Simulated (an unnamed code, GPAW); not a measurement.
# Accuracy in the optics of Al2SeS (model structure)

Settings are changed, step by step, from a base run on Al2SeS (model structure). The cell was made here by substitution or stacking, whether or not such a phase is known. The cell is first relaxed with the unnamed code.

Method: DFT, revPBE, plane-wave PAW (GPAW data sets), scalar-relativistic, RPA, optical limit, in GPAW 26.7.0.

Report form: the programs' logs are mostly left out.

**1. The structure**

The cell holds 4 atoms: 1 Se, 1 S and 2 Al. Its edges and angles: a = 3.713 Å, b = 3.713 Å, c = 33.190 Å, α = 90.0°, β = 90.0°, γ = 120.0°. All Ga replaced by Al in a single layer of Ga2SeS. Vacuum lies along c. The height across the vacuum is the one that the program set for its solve, not the one typed.

**2. Relaxation**

The structure was built or cut out here, so it is relaxed before any spectrum is computed.

This step: DFT, revPBE, plane-wave PAW, default files, scalar-relativistic, relaxation (unnamed code).

input.yaml

```yaml
crystal:
  lattice:
    - [3.7128898814, 0.0, 0.0]
    - [-1.8564449407, 3.2154569588, 0.0]
    - [0.0, 0.0, 20.71316188]
  atoms:
    - { symbol: Se, position: [0.0, 0.0, 0.3866645] }
    - { symbol: S, position: [0.0, 0.0, 0.6133355] }
    - { symbol: Al, position: [0.6666666667, 0.3333333333, 0.56370333] }
    - { symbol: Al, position: [0.6666666667, 0.3333333333, 0.44477036] }
  periodic: [true, true, false]
kpoints:
  mp_grid: { grid: [7, 7, 1] }
scf:
  occupations: { method: fermi_dirac, width: 0.05 }
hamiltonian:
  xc: revpbe
output:
  forces: true
  stress: true
  write_density: true
  write_potential: true
  elf: true
  volumetric_format: npy
relax:
  f_tol: 0.02
  max_steps: 50
  cell: {}
```

Run with:

```sh
> dft run input.yaml --threads 1 --pin off --max-ram 4096MiB --backend cpu --events-out ev --progress --plain --runs-dir out
```

Elapsed: 29 s, on 1 thread of Arm Neoverse V2, shared host; peak memory 0.48 GiB.

With the open boundary the program solves in a cell lengthened to 33.2 Å along the normal; volumes below are of that cell.

Relaxation path:

```
step  energy less that of the first step (eV)  largest force component (eV/Å)  volume (Å³)
   1                                   0.0000                          1.0555       396.25
   2                                  -0.0642                          0.0267       396.21
   3                                  -0.0644                          0.0075       395.51
   4                                  -0.0644                          0.0038       394.91
  5*                                  -0.0644                          0.0038       394.91
```

Relaxation steps marked * repeat the geometry before them on a plane-wave basis chosen anew for their cell, so energy and pressure can jump there.

Forces are held to the 6 operations that the run works with; a distortion that breaks them can't arise in this run.

```
cell as run  before  after  change
      a (Å)   3.713  3.707  -0.2 %
      b (Å)   3.713  3.707  -0.2 %
```

The atoms that moved most (Å, along periodic axes as changes of fractional coordinates times the final cell, across vacuum about the mean position):

```
atom     dx     dy      dz  length
 Al3  0.000  0.000   0.074   0.074
 Se1  0.000  0.000  -0.071   0.071
 Al4  0.000  0.000  -0.066   0.066
  S2  0.000  0.000   0.064   0.064
```

Final coordinates:

```
Se S Al
1.0
     3.70665    0.00000    0.00000
    -1.85332    3.21005    0.00000
     0.00000    0.00000   33.19015
Se S Al
1 1 2
Direct
  0.00000 0.00000 0.23917
  0.00000 0.00000 0.38469
  0.66667 0.33333 0.35401
  0.66667 0.33333 0.27557
```

The relaxation ends with a largest force component of 0.0038 eV/Å.

**3. Ground state**

The self-consistent density comes first; it also tells whether there is a gap, which decides the occupations and the need for a Drude term.

This step: DFT, revPBE, plane-wave PAW (GPAW data sets), scalar-relativistic, ground state (GPAW 26.7.0).

The cell differs from the one that the last finished run ended in (c 33.190 → 20.713 Å).

gs.py

```python
from ase import Atoms
from ase.dft.bandgap import bandgap
from gpaw import GPAW, PW, FermiDirac

atoms = Atoms(['Se', 'S', 'Al', 'Al'],
              cell=[[3.706649019716, 0.000000000029, 0.000000000000],
                    [-1.853324509883, 3.210052213972, 0.000000000000],
                    [0.000000000000, 0.000000000000, 20.713161880000]],
              scaled_positions=[[0.000000000000, 0.000000000000, 0.383415299900],
                                [0.000000000000, 0.000000000000, 0.616584700100],
                                [0.666666666667, 0.333333333333, 0.567429859100],
                                [0.666666666667, 0.333333333333, 0.441743042900]],
              pbc=[True, True, False])
atoms.calc = GPAW(mode=PW(450), xc='revPBE', kpts={'size': (7, 7, 1), 'gamma': True},
                  occupations=FermiDirac(0.05), maxiter=150, txt='gs.txt')
print('energy (eV)', atoms.get_potential_energy())
print('Fermi level (eV)', atoms.calc.get_fermi_level())
print('valence electrons', atoms.calc.get_number_of_electrons())
print('gap (eV)', bandgap(atoms.calc, output=None)[0])
print('direct gap (eV)', bandgap(atoms.calc, direct=True, output=None)[0])
atoms.calc.write('gs.gpw')
```

Run with:

```sh
> OMP_NUM_THREADS=1 python gs.py
```

Numbers from this step:

| Quantity | Value |
| --- | --- |
| energy | -17.27 eV |
| Fermi energy | -1.213 eV |
| gap on the k-mesh | 2.138 eV |
| direct gap on the mesh | 2.814 eV |
| electrons | 18 |

There is a gap, 2.14 eV on this mesh (points off the mesh can give less), so no carriers' term is needed.

**4. Bands for the response**

At the fixed density, many empty bands are solved on the mesh of the response, since the spectrum sums over them.

This step: DFT, revPBE, plane-wave PAW (GPAW data sets), scalar-relativistic, bands at fixed density (GPAW 26.7.0).

nscf.py

```python
from ase.dft.bandgap import bandgap
from gpaw import GPAW, FermiDirac

calc = GPAW('gs.gpw').fixed_density(kpts={'size': (24, 24, 1), 'gamma': True}, nbands=59, convergence={'bands': 53},
                                    occupations=FermiDirac(0.001), txt='nscf.txt')
print('gap (eV)', bandgap(calc, output=None)[0])
print('direct gap (eV)', bandgap(calc, direct=True, output=None)[0])
print('top band over the Fermi level (eV)', min(calc.get_eigenvalues(kpt=k)[52] for k in range(len(calc.get_ibz_k_points()))) - calc.get_fermi_level())
calc.write('full.gpw', mode='all')
```

Run with:

```sh
> OMP_NUM_THREADS=1 python nscf.py
```

Read-outs, printed or worked out from the files:

```
gap on the k-mesh      : 2.058 eV
direct gap on the mesh : 2.712 eV
```

**5. Dielectric function, RPA**

Local fields let the induced charge screen the field inside the cell, which as a rule lowers ε, most along directions where the density is uneven.

This step: DFT, revPBE, plane-wave PAW (GPAW data sets), scalar-relativistic, RPA, optical limit (GPAW 26.7.0).

df.py

```python
from gpaw.response.df import DielectricFunction

df = DielectricFunction('full.gpw', frequencies={'type': 'nonlinear', 'domega0': 0.03, 'omega2': 8},
                        ecut=80,
                        eta=0.1,
                        nbands=53,
                        truncation='2D',
                        txt='df.txt')
for direction in ['x', 'z']:
    df.get_polarizability(xc='RPA', direction=direction, filename=f'df_{direction}.csv')
```

Run with:

```sh
> OMP_NUM_THREADS=1 python df.py
```

Numbers from this step:

* static polarisability along x: 3.182 Å
* strongest absorbance peak: 6.166 eV
* peak absorbance: 21.23 %

The absorbance of the free sheet, E ∥ x has structure finer than the step of the table below, so its rows give means over 0.5 eV, whole bins alone (the curve runs from 0 to 17.6 eV). Peaks (eV: height): 3.22: 8.43, 5.12: 20.3, 6.18: 21.2.

Values under the direct gap are tails of Lorentzian lines. Absorbance of the free sheet, E ∥ x against photon energy; means over each step:

```
photon energy (eV)  absorbance of the free sheet, E ∥ x (%)
               0.5                                  0.00471
               1.0                                   0.0197
               1.5                                   0.0539
               2.0                                    0.142
               2.5                                    0.706
               3.0                                     4.94
               3.5                                     4.70
               4.0                                     4.10
               4.5                                     7.94
               5.0                                     17.9
               5.5                                     16.8
               6.0                                     19.5
               6.5                                     17.2
               7.0                                     14.5
               7.5                                     13.8
               8.0                                     11.3
               8.5                                     9.88
               9.0                                     8.72
               9.5                                     7.16
              10.0                                     7.74
              10.5                                     7.59
              11.0                                     5.78
              11.5                                     5.03
              12.0                                     4.58
              12.5                                     4.15
              13.0                                     3.58
              13.5                                     3.79
              14.0                                     3.64
              14.5                                     3.34
              15.0                                     2.92
              15.5                                     2.64
              16.0                                     2.51
              16.5                                     2.47
              17.0                                     2.47
```

**6. Scissors of 1 eV**

A scissors shift moves all empty bands up rigidly, as a cheap stand-in for the quasiparticle correction.

Changes to df.py since step 5:

```diff
@@ -7,4 +7,5 @@
                         truncation='2D',
+                        eshift=1,
                         txt='df.txt')
-for direction in ['x', 'z']:
+for direction in ['x']:
     df.get_polarizability(xc='RPA', direction=direction, filename=f'df_{direction}.csv')
```

Run with:

```sh
> OMP_NUM_THREADS=1 python df.py
```

This step gave:

| Quantity | Value |
| --- | --- |
| static polarisability along x | 2.711 Å |
| strongest absorbance peak | 7.165 eV |
| peak absorbance | 23.91 % |

The absorbance of the free sheet has structure finer than the step of the table below, so its rows give means over 0.5 eV, whole bins alone (the curve runs from 0 to 17.6 eV). Peaks (eV: height): base run 3.22: 8.43, 5.12: 20.3, 6.18: 21.2; scissors of 1 eV 4.20: 10.8, 6.12: 23.3, 7.15: 23.9.

The runs together. Table of absorbance of the free sheet by photon energy; means over each step:

```
photon energy (eV)  base run (%)  scissors of 1 eV (%)
               0.5       0.00471               0.00249
               1.0        0.0197               0.00993
               1.5        0.0539                0.0244
               2.0         0.142                0.0507
               2.5         0.706                 0.101
               3.0          4.94                 0.224
               3.5          4.70                 0.992
               4.0          4.10                  6.44
               4.5          7.94                  6.07
               5.0          17.9                  5.11
               5.5          16.8                  9.52
               6.0          19.5                  20.6
               6.5          17.2                  19.4
               7.0          14.5                  22.1
               7.5          13.8                  19.4
               8.0          11.3                  16.3
               8.5          9.88                  15.5
               9.0          8.72                  12.7
               9.5          7.16                  11.1
              10.0          7.74                  9.72
              10.5          7.59                  7.97
              11.0          5.78                  8.58
              11.5          5.03                  8.39
              12.0          4.58                  6.40
              12.5          4.15                  5.56
              13.0          3.58                  5.04
              13.5          3.79                  4.56
              14.0          3.64                  3.93
              14.5          3.34                  4.13
              15.0          2.92                  3.98
              15.5          2.64                  3.64
              16.0          2.51                  3.19
              16.5          2.47                  2.87
              17.0          2.47                  2.73
```

The static polarisability goes from 3.18 to 2.71 Å and the strongest peak goes from 6.17 to 7.16 eV.

**7. Fewer bands**

Transitions reach only as high as the empty bands summed, and the bands left out also lower the static response.

Changes to df.py since step 6:

```diff
@@ -5,5 +5,4 @@
                         eta=0.1,
-                        nbands=53,
+                        nbands=23,
                         truncation='2D',
-                        eshift=1,
                         txt='df.txt')
```

Run with:

```sh
> OMP_NUM_THREADS=1 python df.py
```

Numbers from this step:

```
static polarisability along x : 3.145 Å
strongest absorbance peak     : 5.133 eV
peak absorbance               : 20.06 %
```

The runs together. The absorbance of the free sheet by photon energy; read off at these points:

```
photon energy (eV)  base run (%)  fewer bands (%)
              0.00             0                0
              0.50       0.00429          0.00422
              1.00        0.0190           0.0187
              1.50        0.0521           0.0511
              2.00         0.134            0.131
              2.50         0.509            0.493
              3.00          4.35             4.12
              3.22          8.43             8.22
              3.50          3.69             3.76
              4.00          3.87             3.84
              4.50          7.28             7.16
              5.00          19.4             19.0
              5.12          20.3             20.0
              5.50          15.9                -
              6.00          20.0                -
              6.18          21.2                -
              6.50          16.6                -
              7.00          14.3                -
              7.50          14.2                -
              8.00          10.6                -
              8.21          12.5                -
              8.50          9.30                -
              9.00          8.72                -
              9.50          6.99                -
             10.00          7.66                -
             10.50          7.68                -
             11.00          5.82                -
             11.50          5.07                -
             12.00          4.54                -
             12.50          4.18                -
             13.00          3.60                -
             13.50          3.83                -
             14.00          3.68                -
             14.50          3.31                -
             15.00          2.84                -
             15.50          2.66                -
             16.00          2.52                -
             16.50          2.44                -
             17.00          2.47                -
             17.50          2.48                -
```

The static polarisability goes from 3.18 to 3.15 Å.

**8. Tetrahedron sum**

Tetrahedron integration interpolates energies linearly between mesh points.

Changes to df.py since step 7:

```diff
@@ -5,4 +5,5 @@
                         eta=0.1,
-                        nbands=23,
+                        nbands=53,
                         truncation='2D',
+                        integrationmode='tetrahedron integration',
                         txt='df.txt')
```

Run with:

```sh
> OMP_NUM_THREADS=1 python df.py
```

Read-outs, printed or worked out from the files:

```
static polarisability along x : 3.244 Å
strongest absorbance peak     : 6.130 eV
peak absorbance               : 21.45 %
```

The tetrahedron sum gives smoother curves; where it departs from the point sum, at least one of the two isn't converged on this mesh.

The absorbance of the free sheet has structure finer than the step of the table below, so its rows give means over 0.5 eV, whole bins alone (the curve runs from 0 to 17.6 eV). Peaks (eV: height): base run 3.22: 8.43, 5.12: 20.3, 6.18: 21.2; tetrahedron sum 3.22: 10.4, 5.08: 19.7, 6.12: 21.4.

The runs together. Absorbance of the free sheet against photon energy; means over each step:

```
photon energy (eV)  base run (%)  tetrahedron sum (%)
               0.5       0.00471              0.00492
               1.0        0.0197               0.0206
               1.5        0.0539               0.0565
               2.0         0.142                0.148
               2.5         0.706                0.690
               3.0          4.94                 5.38
               3.5          4.70                 5.50
               4.0          4.10                 4.07
               4.5          7.94                 7.48
               5.0          17.9                 17.3
               5.5          16.8                 17.2
               6.0          19.5                 19.7
               6.5          17.2                 17.2
               7.0          14.5                 14.7
               7.5          13.8                 13.7
               8.0          11.3                 11.6
               8.5          9.88                 10.0
               9.0          8.72                 8.70
               9.5          7.16                 7.41
              10.0          7.74                 7.81
              10.5          7.59                 7.57
              11.0          5.78                 5.97
              11.5          5.03                 5.02
              12.0          4.58                 4.61
              12.5          4.15                 4.12
              13.0          3.58                 3.66
              13.5          3.79                 3.79
              14.0          3.64                 3.77
              14.5          3.34                 3.43
              15.0          2.92                 3.05
              15.5          2.64                 2.68
              16.0          2.51                 2.47
              16.5          2.47                 2.50
              17.0          2.47                 2.48
```

The static polarisability goes from 3.18 to 3.24 Å and the strongest peak goes from 6.17 to 6.13 eV.

(Continued in part 2 of 2.)

[Machine, clock and banner lines and Python warnings are left out of the logs.]

[Logs are printed without paths, hosts, clocks, repeated set-up lines and the standing remarks that a program may print on its own settings, such as how far it seeks lower states.]

[Hosts, paths, dates, database ids (printed as entryN), source tags and the programs' standing remarks are cut or masked in the printed files.]
